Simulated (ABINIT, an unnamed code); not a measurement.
# Do two plane-wave codes agree on KZnF3 (Pm-3m)?, part 2 of 2

Aim: repeat a many-body step on KZnF3 (Pm-3m) in a second program.

ABINIT 10.8.3 and the unnamed code; LDA and many-body steps on it, plane waves. Known limits of the many-body steps: not at the basis limit; d shell near the gap, gap tends to lie low; coarse k mesh.

So far. Step 3 (Screening, 2×2×2 mesh, 75 bands, screening to 122.5 eV): Local fields lower ε∞ by 5 %. On a Γ-centred mesh this coarse the value itself is usually too large, while a short band sum pulls it down. Step 4 (ABINIT, norm-conserving, Godby-Needs plasmon pole): The gap on the mesh goes from 3.74 eV to 7.81 eV, a correction of +4.07 eV.

## Step 5: unnamed code, norm-conserving, Godby-Needs plasmon pole

This step: unnamed code; G0W0 on LDA, plane waves, norm-conserving pseudopotentials.

G0W0 replaces the xc potential by the self-energy, built once from these orbitals. Only a window of levels is corrected, while the sums run over the empty bands that the input names.

input.yaml

```yaml
crystal:
  lattice:
    - [4.05, 0.0, 0.0]
    - [0.0, 4.05, 0.0]
    - [0.0, 0.0, 4.05]
  atoms:
    - { symbol: K, position: [0.0, 0.0, 0.0] }
    - { symbol: Zn, position: [0.5, 0.5, 0.5] }
    - { symbol: F, position: [0.5, 0.5, 0.0] }
    - { symbol: F, position: [0.0, 0.5, 0.5] }
    - { symbol: F, position: [0.5, 0.0, 0.5] }
kpoints:
  mp_grid: { grid: [2, 2, 2] }
hamiltonian:
  xc: lda
  pseudopotentials: { kind: nc, accuracy: standard }
scf:
  occupations: { method: fixed }
gw:
  n_empty_bands: 50
  ecut_chi: 122.45
  qp_bands: [v2, c2]
  qp_kpoints: [[0.5, 0.5, 0.5], [0.0, 0.0, 0.0]]
  screening: { model: godby_needs }
  pair_densities: pseudo
  plasmon_pole_fit_frequency: 32.2151
basis:
  ecutwfc: 979.61
```

Launch:

```
$ dft run input.yaml --threads 56 --pin off --max-ram 73728MiB --backend cpu --events-out ev --progress --plain --runs-dir out
```

Output:

```text
Warning: basis.ecutwfc = 979.61 eV is below the records' recommended 1142.878222 eV, and the density's cutoff is lower with it unless basis.ecutrho_ratio is high enough to keep the records' density cutoff: compare with a run at a higher cutoff
Engine: dft, aarch64-unknown-linux-gnu
Pseudopotentials: kind: nc
Pseudopotential: K, nc, valence charge 9, recommended cutoff 979.609905 eV (normal), K.nc.paw (PseudoDojo's, or run here from an input of PseudoDojo's; its table is named by hamiltonian.pseudopotentials.accuracy)
Pseudopotential: Zn, nc, valence charge 20, recommended cutoff 1142.878222 eV (normal), Zn.nc.paw (PseudoDojo's, or run here from an input of PseudoDojo's; its table is named by hamiltonian.pseudopotentials.accuracy)
Pseudopotential: F, nc, valence charge 7, recommended cutoff 1142.878222 eV (normal), F.nc.paw (PseudoDojo's, or run here from an input of PseudoDojo's; its table is named by hamiltonian.pseudopotentials.accuracy)
Functional definition: SPW92
  exchange = slater_x
  correlation = pw_c
Crystal: 5 atoms, lattice volume = 66.430 Å³
Basis set: ecut = 979.61 eV, 4625 PW (Γ)
Bands: 30, of which v1, the nominal top of the filled ones, is band 25 counted from 1 (24 counted from 0)
Symmetry: 48 space group operations
Space group: Pm-3m (ITA 221), of the structure as read, at distance tolerance 4.1e-5 Å
k-points: 4 of 8
Non-local potential: K, projectors of the file, l = 0: 2, l = 1: 2, l = 2: 2
Non-local potential: Zn, projectors of the file, l = 0: 2, l = 1: 2, l = 2: 2
Non-local potential: F, projectors of the file, l = 0: 2, l = 1: 2, l = 2: 1
Initial density: superposition of atomic densities (chi_scale 0.1, normalization cell, long waves kept (reshape's long-wave potential 0.00 eV rms))
Initial wavefunctions: pseudopotential atomic-orbital guess
Functional: x = slater, c = lda
SCF iter   1: F=—  HF=-8522.549116 eV  |F-HF|=—  |Δ(HF+E_count)|=         —  Δρ=2.58e-1  dr2=3.12e1  ethr=3.10e-3  ⟨swp⟩=8.0  Hψ=520  notcnv=0  defer=11
preconditioner: auto → Resta (q_TF=auto, 2.602 Å⁻¹)  ε∞=4.1  [insulator: Δε(μ)=1.229 eV  Ē_g=16.384 eV  n_scr=18 (ndim 8)  ℏωp=28.8 eV  f_vac=0.030  ε∞_Penn≈4.1]
SCF iter   2: F=—  HF=-8512.383285 eV  |F-HF|=—  |Δ(HF+E_count)|=    1.02e1  Δρ=6.24e-2  dr2=1.75e0  ethr=3.10e-3  ⟨swp⟩=5.0  Hψ=316  notcnv=0  defer=6
SCF iter   3: F=—  HF=-8511.706833 eV  |F-HF|=—  |Δ(HF+E_count)|=   6.76e-1  Δρ=2.61e-2  dr2=3.64e-1  ethr=3.10e-3  ⟨swp⟩=3.2  Hψ=227  notcnv=0  defer=8
SCF iter   4: F=—  HF=-8511.529338 eV  |F-HF|=—  |Δ(HF+E_count)|=   1.77e-1  Δρ=7.40e-3  dr2=3.62e-2  ethr=7.29e-4  ⟨swp⟩=3.8  Hψ=245  notcnv=0  defer=8
SCF iter   5: F=—  HF=-8511.516318 eV  |F-HF|=—  |Δ(HF+E_count)|=   1.30e-2  Δρ=2.15e-3  dr2=2.16e-3  ethr=7.24e-5  ⟨swp⟩=4.2  Hψ=220  notcnv=0  defer=9
SCF iter   6: F=—  HF=-8511.516192 eV  |F-HF|=—  |Δ(HF+E_count)|=   1.26e-4  Δρ=3.76e-4  dr2=5.03e-5  ethr=4.32e-6  ⟨swp⟩=3.8  Hψ=222  notcnv=0  defer=10
SCF iter   7: F=—  HF=-8511.516186 eV  |F-HF|=—  |Δ(HF+E_count)|=   6.00e-6  Δρ=8.02e-5  dr2=2.96e-6  ethr=1.01e-7  ⟨swp⟩=2.5  Hψ=208  notcnv=0  defer=8
SCF iter   8: F=-8511.516185 eV  HF=-8511.516185 eV  |F-HF|=2.43e-8  |Δ(HF+E_count)|=   8.90e-7  Δρ=1.15e-5  dr2=6.77e-8  ethr=2.00e-10  ⟨swp⟩=13.5  Hψ=712  notcnv=0
SCF 1 converged in 8 iterations: F = -8511.516185 eV  dr2 = 6.77e-8
NSCF: frozen V_eff on 4 k-points
G₀W₀ screening: q 1/4
[... further progress lines ...]
SCF converged after 8 iterations
Free energy (F): -8511.516185 eV
Harris-Foulkes:  -8511.516185 eV  (|F-HF|=2.43e-8)
Internal energy: -8511.516185 eV  (E = F + TS)
E sigma→0 (E₀):  -8511.516185 eV
Fermi energy:    4.600337 eV
--- Per-component energies (eV) ---
  E_band       = -789.180529
  E_kinetic    = 4119.058849
  E_local      = -8808.995727  (includes V_loc(G=0)·N_el)
  E_nonlocal   = -1420.789752
  E_hartree    = 3334.668068
  E_xc         = -1215.466912
  E_vxc        = -1347.799580  (∫ρ·V_xc dr)
  E_ewald      = -4519.990711
  E_smearing   = -0.000000  (= −TS)
  E_closure    = 0.000000  (closes the sum)
  Σ components = -8511.516185   (vs F -8511.516185, Δ=0.00e0)
--- Band table (eV) ---
  k-point 0: bands = [... 21 lower, 2.7106, 2.9134, 2.9134, 2.9134, 8.3374, 13.2272, 13.2272, 13.7999, ... 1 higher]
  k-point 1: bands = [... 21 lower, 2.7350, 2.9630, 3.0036, 3.0036, 11.1202, 12.7840, 14.2058, 15.6684, ... 1 higher]
  k-point 2: bands = [... 21 lower, 2.8990, 2.8990, 3.2821, 4.5981, 12.5956, 14.6330, 14.6330, 14.6506, ... 1 higher]
  k-point 3: bands = [... 21 lower, 3.3004, 3.3004, 4.6003, 4.6003, 12.9716, 12.9716, 12.9716, 14.7380, ... 1 higher]
--- G₀W₀: ω_p = 32.2151 eV, 8 q-points, 50 empty bands' worth ---
  eigenvalues of the whole cell's RPA ε∞ on this k-mesh (on a slab, of 1 + 4πα/V) = 2.4068, 2.4068, 2.4068; static W/v taken at q = 0 is 0.415496
  GN-PPA: 89304/339689 pairs with Re ω̃² < 0 across q-mesh
  bands read: the sum over 75 bands ends inside a degenerate multiplet in 1 slot, whose members it reads at an even weight; the widest, k=0: bands 75 to 77 (counted from 1) at 1/3 each
    ik  band        ε_KS         Σx   Σc(E_QP)       V_xc       Z   E_QP_lin       E_QP  E_QP is
     0    24      2.9134   -30.2579     6.1085   -22.2981  0.8046     1.0327     1.0621  root
     0    25      2.9134   -30.2579     6.1085   -22.2981  0.8046     1.0327     1.0621  root
     0    26      8.3374    -8.3437    -3.3936   -13.9203  0.8686    10.5383    10.5204  root
     0    27     13.2272    -4.4446    -3.3808   -10.3052  0.8864    15.7312    15.7071  root
     3    24      4.6003   -36.8940     6.0153   -28.8573  0.8145     2.5558     2.5790  root
     3    25      4.6003   -36.8940     6.0153   -28.8573  0.8145     2.5558     2.5790  root
     3    26     12.9716    -5.8029    -3.5450   -11.8471  0.8768    15.4972    15.4708  root
     3    27     12.9716    -5.8029    -3.5450   -11.8471  0.8768    15.4972    15.4708  root
```

The job ended after 1.3 s (56 threads of Arm Neoverse N1, host not shared; peak memory 0.44 GiB).

In the SCF lines HF is the Harris–Foulkes energy and dr2 the Hartree energy of the density residual, in eV; the loop may stop once dr2 is under the threshold and the program's other checks hold. Hψ counts applications of the Hamiltonian.

Numbers from this step:

```
G0W0 gap on the points computed : 7.941 eV
starting gap on the mesh        : 3.737 eV
Z at the valence top            : 0.8145
Z at the conduction bottom      : 0.8686
k of the valence top            : -0.5, -0.5, -0.5
k of the conduction bottom      : 0, 0, 0
gap by the linearised equation  : 7.982 eV
```

Against G0W0 in ABINIT (2×2×2 mesh, 75 bands, screening to 122.5 eV, Godby-Needs plasmon pole), the gap moves by +0.134 eV.

## Step 6: Side by side

Times are wall times on the hardware named with each run, good to a factor of about two. A run's time includes the screening step that it read.

| run | mesh | bands | screening cutoff (eV) | DFT gap (eV) | gap on the mesh (eV) | direct (eV) | ε∞ used | time |
| --- | --- | --- | --- | --- | --- | --- | --- | --- |
| ABINIT, norm-conserving, Godby-Needs plasmon pole | 2×2×2 | 75 | 122.5 | 3.736 | 7.807 | 9.391 | 2.38 | - |
| unnamed code, norm-conserving, Godby-Needs plasmon pole | 2×2×2 | 75 | 122.45 | 3.737 | 7.941 | - | 2.41 | 1.3 s |

## Step 7: Results

```
ABINIT, norm-conserving, Godby-Needs plasmon pole : 7.807 eV
unnamed code, norm-conserving, Godby-Needs plasmon pole : 7.941 eV
known limits                                      : not at the basis limit; d shell near the gap, gap tends to lie low; coarse k mesh
```

In words: unnamed code, norm-conserving, Godby-Needs plasmon pole lies +0.134 eV from ABINIT, norm-conserving, Godby-Needs plasmon pole; the starts differ by +0.001 eV and the shifts by +0.133 eV. The unnamed code solves the quasiparticle equation for its root while ABINIT linearises it; linearised, the unnamed code gives 7.982 eV, +0.176 eV from ABINIT. The unnamed code builds its density on the GW mesh itself and its time holds the whole chain; ABINIT read a density from a denser mesh. Bands and cutoff are finite, so the gap is not at the basis limit. The miss can reach some tenths of an eV and take either sign; the mesh is an error of its own. In the G0W0 runs levels were corrected at 2 k points alone, so a gap called «on the mesh» is the least over those, and an edge elsewhere would be missed. Mesh or cutoff lie under what a gap needs, so these runs test behaviour and cost; their gaps are not to be quoted. The 2×2×2 mesh is coarse for this cell (its supercell is 8 Å along the shortest edge). The RPA ε∞ on it, from the LDA start, is 2.41; such meshes misread the long-range screening, most where the gap is narrow. This is the ideal cubic cell; many perovskites, halides above all, are cubic only on average, and local tilts or off-centring can widen the gap. A d shell, filled or nearly so, lies near the gap. One-shot GW converges very slowly in bands there, not always from below, and on a semilocal start the gap tends to come out low; starts rich in exact exchange can overshoot instead.

[Paths, hosts, dates, memory and timing lines, banners, echoed tables and standing remarks are left out of the program output.]

[Logs are printed without paths, hosts, clocks, repeated set-up lines and the standing remarks that a program may print on its own settings, such as how far it seeks lower states.]

[Runs of the session that timed out or met a known fault of the program may be left out.]

[Hosts, paths, dates, database ids (printed as entryN), source tags and the programs' standing remarks are cut or masked in the printed files.]

[G0W0 gaps are taken among the corrected bands and points alone; a level outside them can change the order at an edge.]

[Where the unnamed code stands beside ABINIT at settings called matched, ABINIT's density can come from a denser mesh and the files from another edition; pairs whose starting gaps differed by over 0.03 eV were left out, so agreement reads better than it is.]
